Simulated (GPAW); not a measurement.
**Cu2O (Cuprite): dielectric function**

Wanted: the dielectric function of Cu2O (Cuprite), with cost.

Calculated with GPAW 26.7.0; PBE and many-body steps on it, plane waves.

This is a report of a sequence of runs, with most program output left out.

The database entry behind the starting cell differs from later determinations by our own check (0.1 to 0.3 % short, probably kX units), so it need not match the best structure at ambient conditions.

### Step 1. The structure

The structure is cubic, space group Pn-3m (No. 224). The conventional cell has a = 4.260 Å, b = 4.260 Å, c = 4.260 Å, α = 90.00°, β = 90.00°, γ = 90.00°. Nearest to Cu lie 2 O at 1.84 Å. Nearest to O lie 4 Cu at 1.84 Å. Farther neighbours and most contacts between anions are not listed.

Structure file:

```xyz
6
Lattice="4.2600 0.0000 0.0000 0.0000 4.2600 0.0000 0.0000 0.0000 4.2600" Properties=species:S:1:pos:R:3 pbc="T T T"
Cu    1.0650    1.0650    1.0650
Cu    1.0650    3.1950    3.1950
Cu    3.1950    3.1950    1.0650
Cu    3.1950    1.0650    3.1950
O     0.0000    0.0000    0.0000
O     2.1300    2.1300    2.1300
```

The cell and positions come from the Crystallography Open Database and are kept as given unless a step says otherwise.

### Step 2. Empty states on the mesh, 6×6×6 mesh, 102 bands

This step: GPAW 26.7.0; DFT, PBE, plane waves, PAW.

The sums over transitions need many empty states on a uniform mesh; this step solves for them.

run.py

```python
import json
import numpy as np
from gpaw.mpi import world
from gpaw import GPAW

calc = GPAW('gs.gpw').fixed_density(kpts={'size': (6, 6, 6), 'gamma': True},
    nbands=119,
    convergence={'bands': 102},
    txt='nscf.txt')
calc.write('full.gpw', mode='all')
res = {}
kpts = calc.get_ibz_k_points()
res['kpts'] = kpts
res['eigenvalues'] = [calc.get_eigenvalues(kpt=k) for k in range(len(kpts))]
res['n_electrons'] = calc.get_number_of_electrons()

if world.rank == 0:
    with open('result.json', 'w') as f:
        json.dump(res, f, default=lambda x: x.tolist())
```

Run with:

```bash
> mpirun -n 4 gpaw python run.py
```

Run time: 68 s. Hardware: 4 MPI ranks of AMD EPYC 7R43, shared host; peak memory 0.96 GiB.

Numbers from this step:

| Item | Value |
| --- | --- |
| gap | 0.5438 eV |
| k of the valence top | 0, 0, 0 |
| k of the conduction bottom | 0, 0, 0 |
| least direct gap | 0.5438 eV |
| k points computed | 20 |
| lowest point of the top converged band, above the valence top | 48.28 eV |

On this mesh the gap is 0.544 eV.

### Step 3. RPA response

The response function is computed on a frequency grid, with local fields up to the given cutoff.

This step: linear response, RPA, on PBE, plane waves, PAW.

run.py

```python
import json
import numpy as np
from gpaw.mpi import world
from gpaw.response.df import DielectricFunction

df = DielectricFunction('full.gpw',
    ecut=50,
    nbands=102,
    eta=0.2,
    frequencies={'type': 'nonlinear', 'domega0': 0.05, 'omega2': 10.0},
    intraband=False,
    txt='df.txt')
res = {'optical': {}, 'eels': []}
for d in 'x':
    y0, y = df.get_dielectric_function(direction=d, xc='RPA', filename=None)
    res['optical'][d] = [y0.real, y0.imag, y.real, y.imag]
res['w'] = df.get_frequencies()
for q_c in [[0.1666666667, 0, 0], [0.5, 0, 0], [0.8333333333, 0, 0], [1.1666666667, 0, 0]]:
    res['eels'].append(df.get_eels_spectrum(q_c=q_c, xc='RPA', filename=None))

if world.rank == 0:
    with open('result.json', 'w') as f:
        json.dump(res, f, default=lambda x: x.tolist())
```

Run with:

```bash
> mpirun -n 4 gpaw python run.py
```

The job ended after 63 s (4 MPI ranks; peak memory 1.4 GiB).

This step gave:

* ε at zero frequency: 9.297
* the same without local fields: 9.735

The static value is 9.30.

The ε₂ has structure finer than the step of the table below, so its rows give means over 2 eV, whole bins alone (the curve runs from 0 to 39.8 eV). Peaks (eV: height): xx, no local fields 3.0: 11.8; xx, local fields 3.0: 11.1.

RPA, broadening 0.2 eV. The ε₂ by photon energy; means over each step:

```tsv
photon energy (eV)	xx, no local fields	xx, local fields
2	5.23	4.87
4	8.90	8.56
6	3.26	3.24
8	2.78	2.69
10	1.90	1.74
12	1.51	1.39
14	1.12	1.03
16	0.937	0.864
18	0.896	0.786
20	0.670	0.546
22	0.526	0.454
24	0.452	0.406
26	0.396	0.374
28	0.348	0.305
30	0.419	0.386
32	0.361	0.368
34	0.309	0.294
36	0.288	0.272
38	0.237	0.250
```

Optical limit, local fields. Table of loss function, xx by energy loss; read off at these points:

```tsv
energy loss (eV)	loss function, xx
0.0	0
1.0	0.0131
2.0	0.0335
3.0	0.0598
4.0	0.115
5.0	0.216
6.0	0.284
7.0	0.334
8.0	0.350
9.0	0.570
10.0	0.538
11.0	0.578
12.0	0.720
12.2	0.841
13.0	0.745
14.0	0.909
14.2	0.944
15.0	0.824
16.0	0.868
16.4	0.917
17.0	0.887
18.0	0.923
19.0	1.13
20.0	1.03
21.0	0.791
22.0	0.834
23.0	0.711
24.0	0.648
25.0	0.633
26.0	0.577
27.0	0.557
28.0	0.425
29.0	0.427
30.0	0.465
31.0	0.562
31.2	0.579
32.0	0.559
33.0	0.529
34.0	0.455
35.0	0.445
36.0	0.434
37.0	0.430
38.0	0.389
39.0	0.395
```

RPA, local fields; q along the first reciprocal vector. Table of -Im 1/eps(q) by energy loss; read off at these points:

```tsv
energy loss (eV)	q = 0.246 1/A	q = 0.737 1/A	q = 1.229 1/A	q = 1.721 1/A
0.0	0	0	0	0
2.0	0.0199	0.00988	0.0155	0.0106
4.0	0.109	0.0924	0.0601	0.0434
6.0	0.266	0.227	0.141	0.103
8.0	0.313	0.270	0.216	0.180
10.0	0.467	0.376	0.307	0.207
12.0	0.681	0.541	0.363	0.227
14.0	0.778	0.626	0.429	0.267
16.0	0.756	0.693	0.514	0.352
18.0	0.808	0.757	0.612	0.414
19.2	1.01	0.851	0.640	0.398
19.6	0.959	0.868	0.638	0.417
20.0	0.967	0.830	0.615	0.423
20.6	0.899	0.846	0.640	0.407
22.0	0.747	0.683	0.568	0.380
24.0	0.645	0.636	0.548	0.428
26.0	0.573	0.587	0.536	0.455
28.0	0.435	0.474	0.493	0.443
30.0	0.485	0.491	0.482	0.435
32.0	0.612	0.600	0.568	0.509
33.0	0.663	0.666	0.619	0.525
33.4	0.631	0.677	0.628	0.521
34.0	0.585	0.620	0.627	0.496
36.0	0.575	0.585	0.583	0.511
37.0	0.592	0.614	0.613	0.586
38.0	0.526	0.545	0.574	0.571
```

### Step 4. ALDA response

This step: linear response, ALDA, on PBE, plane waves, PAW.

Edit run.py of step 3 so:

```diff
@@ -14,7 +14,7 @@
 for d in 'x':
-    y0, y = df.get_dielectric_function(direction=d, xc='RPA', filename=None)
+    y0, y = df.get_dielectric_function(direction=d, xc='ALDA', filename=None)
     res['optical'][d] = [y0.real, y0.imag, y.real, y.imag]
 res['w'] = df.get_frequencies()
-for q_c in [[0.1666666667, 0, 0], [0.5, 0, 0], [0.8333333333, 0, 0], [1.1666666667, 0, 0]]:
-    res['eels'].append(df.get_eels_spectrum(q_c=q_c, xc='RPA', filename=None))
+for q_c in [[0.8333333333, 0, 0]]:
+    res['eels'].append(df.get_eels_spectrum(q_c=q_c, xc='ALDA', filename=None))
```

Run with:

```bash
> mpirun -n 4 gpaw python run.py
```

Run time: 38 s. Hardware: 4 MPI ranks; peak memory 1.5 GiB.

Numbers from this step:

```yaml
eps_at_zero_frequency: 9.429
the_same_without_local_fields: 9.735
```

The static value is 9.43.

The ε₂ has structure finer than the step of the table below, so its rows give means over 2 eV, whole bins alone (the curve runs from 0 to 39.8 eV). Peaks (eV: height): xx, no local fields 3.0: 11.8; xx, local fields 3.0: 11.3.

ALDA, broadening 0.2 eV. The ε₂ by photon energy; means over each step:

```tsv
photon energy (eV)	xx, no local fields	xx, local fields
2	5.23	4.99
4	8.90	8.66
6	3.26	3.25
8	2.78	2.72
10	1.90	1.77
12	1.51	1.42
14	1.12	1.05
16	0.937	0.884
18	0.896	0.807
20	0.670	0.571
22	0.526	0.470
24	0.452	0.418
26	0.396	0.384
28	0.348	0.319
30	0.419	0.404
32	0.361	0.373
34	0.309	0.304
36	0.288	0.285
38	0.237	0.258
```

### Step 5. RPA response, local-field cutoff (6×6×6 mesh, 102 bands, screening to 5 eV, broadening 0.2 eV)

This step: linear response, RPA, on PBE, plane waves, PAW.

Edit run.py of step 4 so:

```diff
@@ -6,3 +6,3 @@
 df = DielectricFunction('full.gpw',
-    ecut=50,
+    ecut=5,
     nbands=102,
@@ -14,3 +14,3 @@
 for d in 'x':
-    y0, y = df.get_dielectric_function(direction=d, xc='ALDA', filename=None)
+    y0, y = df.get_dielectric_function(direction=d, xc='RPA', filename=None)
     res['optical'][d] = [y0.real, y0.imag, y.real, y.imag]
@@ -18,3 +18,3 @@
 for q_c in [[0.8333333333, 0, 0]]:
-    res['eels'].append(df.get_eels_spectrum(q_c=q_c, xc='ALDA', filename=None))
+    res['eels'].append(df.get_eels_spectrum(q_c=q_c, xc='RPA', filename=None))
```

Run with:

```bash
> mpirun -n 4 gpaw python run.py
```

It took 24 s on 4 MPI ranks; peak memory 1.2 GiB.

Numbers from this step:

| Property | Result |
| --- | --- |
| ε at zero frequency | 9.735 |
| the same without local fields | 9.735 |

The static value is 9.74.

RPA, broadening 0.2 eV. Table of ε₂ by photon energy; read off at these points:

```tsv
photon energy (eV)	xx, no local fields	xx, local fields
0	0	0
1	1.66	1.66
2	3.58	3.58
3	11.8	11.8
4	8.93	8.93
5	4.30	4.30
6	3.51	3.51
7	2.75	2.75
8	2.92	2.92
9	1.84	1.84
10	2.03	2.03
11	1.78	1.78
12	1.47	1.47
13	1.30	1.30
14	1.08	1.08
15	1.01	1.01
16	0.935	0.935
17	0.851	0.851
18	0.929	0.929
19	0.750	0.750
20	0.723	0.723
21	0.582	0.582
22	0.492	0.492
23	0.498	0.498
24	0.442	0.442
25	0.453	0.453
26	0.406	0.406
27	0.344	0.344
28	0.345	0.345
29	0.394	0.394
30	0.432	0.432
31	0.417	0.417
32	0.347	0.347
33	0.331	0.331
34	0.305	0.305
35	0.287	0.287
36	0.287	0.287
37	0.277	0.277
38	0.242	0.242
39	0.199	0.199
```

### Step 6. RPA response, fewer bands (6×6×6 mesh, 30 bands, screening to 50 eV, broadening 0.2 eV)

Edit run.py of step 5 so:

```diff
@@ -6,4 +6,4 @@
 df = DielectricFunction('full.gpw',
-    ecut=5,
-    nbands=102,
+    ecut=50,
+    nbands=30,
     eta=0.2,
@@ -17,3 +17,3 @@
 res['w'] = df.get_frequencies()
-for q_c in [[0.8333333333, 0, 0]]:
+for q_c in []:
     res['eels'].append(df.get_eels_spectrum(q_c=q_c, xc='RPA', filename=None))
```

Run with:

```bash
> mpirun -n 4 gpaw python run.py
```

It took 12 s on 4 MPI ranks; peak memory 1.3 GiB.

Numbers from this step:

- ε at zero frequency: 6.271
- the same without local fields: 6.371

### Step 7. RPA response, scissors (6×6×6 mesh, 102 bands, screening to 50 eV, broadening 0.2 eV)

Edit run.py of step 6 so:

```diff
@@ -7,3 +7,3 @@
     ecut=50,
-    nbands=30,
+    nbands=102,
     eta=0.2,
@@ -11,2 +11,3 @@
     intraband=False,
+    eshift=1.5,
     txt='df.txt')
```

Run with:

```bash
> mpirun -n 4 gpaw python run.py
```

The job ended after 21 s (4 MPI ranks; peak memory 1.4 GiB).

Numbers from this step:

```yaml
eps_at_zero_frequency: 6.754
the_same_without_local_fields: 7.026
```

The static value is 6.75.

RPA, broadening 0.2 eV. Table of ε₂ by photon energy; read off at these points:

```tsv
photon energy (eV)	xx, no local fields	xx, local fields
0	0	0
1	0.123	0.117
2	0.474	0.451
3	3.15	2.99
4	6.03	5.57
5	11.7	11.1
6	7.29	7.25
7	3.74	3.75
8	2.49	2.46
9	3.17	3.05
10	2.63	2.57
11	2.13	1.96
12	1.62	1.49
13	1.78	1.65
14	1.25	1.16
15	1.20	1.13
16	0.998	0.912
17	0.982	0.901
18	0.872	0.812
19	0.946	0.846
20	0.907	0.783
21	0.739	0.602
22	0.579	0.479
23	0.574	0.499
24	0.491	0.423
25	0.452	0.411
26	0.445	0.399
27	0.394	0.374
28	0.386	0.374
29	0.332	0.285
30	0.356	0.315
31	0.403	0.359
32	0.431	0.411
33	0.375	0.392
34	0.351	0.351
35	0.317	0.303
36	0.31	0.297
37	0.293	0.280
38	0.288	0.266
39	0.243	0.245
```

### Step 8. RPA response, q off the mesh (6×6×6 mesh, 102 bands, screening to 30 eV, broadening 0.2 eV)

Edit run.py of step 7 so:

```diff
@@ -6,3 +6,3 @@
 df = DielectricFunction('full.gpw',
-    ecut=50,
+    ecut=30,
     nbands=102,
@@ -11,3 +11,2 @@
     intraband=False,
-    eshift=1.5,
     txt='df.txt')
@@ -18,3 +17,3 @@
 res['w'] = df.get_frequencies()
-for q_c in []:
+for q_c in [[0.137, 0, 0]]:
     res['eels'].append(df.get_eels_spectrum(q_c=q_c, xc='RPA', filename=None))
```

Run with:

```bash
> mpirun -n 4 gpaw python run.py
```

Elapsed: 27 s, on 4 MPI ranks; peak memory 1.2 GiB.

The run stopped with an error after 27 s.

The program's words: ValueError: Requested k-point is not on the grid. Please check that your q-points of interest are commensurate with the k-point grid.

The fault put into this input: q off the mesh.

### Step 9. The runs together

Times are wall times on 4 MPI ranks of AMD EPYC 7R43, shared host, good to a factor of about two.

```tsv
run	ε(0)	without local fields	time
RPA response	9.30	9.74	63 s
ALDA response	9.43	9.74	38 s
RPA response, local-field cutoff (6×6×6 mesh, 102 bands, screening to 5 eV, broadening 0.2 eV)	9.74	9.74	24 s
RPA response, fewer bands (6×6×6 mesh, 30 bands, screening to 50 eV, broadening 0.2 eV)	6.27	6.37	12 s
RPA response, scissors (6×6×6 mesh, 102 bands, screening to 50 eV, broadening 0.2 eV)	6.75	7.03	21 s
```

### Step 10. What came out

```yaml
rpa_response: ε(0) 9.30
alda_response: ε(0) 9.43
rpa_response_local_field_cutoff_6x6x6_mesh_102_bands_screening_to_5_ev_broadening_0p2_ev: ε(0) 9.74
rpa_response_fewer_bands_6x6x6_mesh_30_bands_screening_to_50_ev_broadening_0p2_ev: ε(0) 6.27
rpa_response_scissors_6x6x6_mesh_102_bands_screening_to_50_ev_broadening_0p2_ev: ε(0) 6.75
```

In the optical limit the electronic ε(0) is 9.30, against 9.74 without local fields. ALDA response: ε(0) = 9.43. RPA response, local-field cutoff (6×6×6 mesh, 102 bands, screening to 5 eV, broadening 0.2 eV): ε(0) = 9.74. RPA response, fewer bands (6×6×6 mesh, 30 bands, screening to 50 eV, broadening 0.2 eV): ε(0) = 6.27. RPA response, scissors (6×6×6 mesh, 102 bands, screening to 50 eV, broadening 0.2 eV): ε(0) = 6.75. ε(0) converges slowly with a Γ-centred mesh, and this one is not shown settled. Unless a shift is named, the levels are those of the density functional, and only a kernel with a long-range part can bind an exciton.

[Paths, hosts, dates, memory and timing lines, banners, echoed tables and standing remarks are left out of the program output.]

[Logs are printed without paths, hosts, clocks, repeated set-up lines and the standing remarks that a program may print on its own settings, such as how far it seeks lower states.]

[Runs of the session that timed out or met a known fault of the program may be left out.]

[Hosts, paths, dates, database ids (printed as entryN), source tags and the programs' standing remarks are cut or masked in the printed files.]
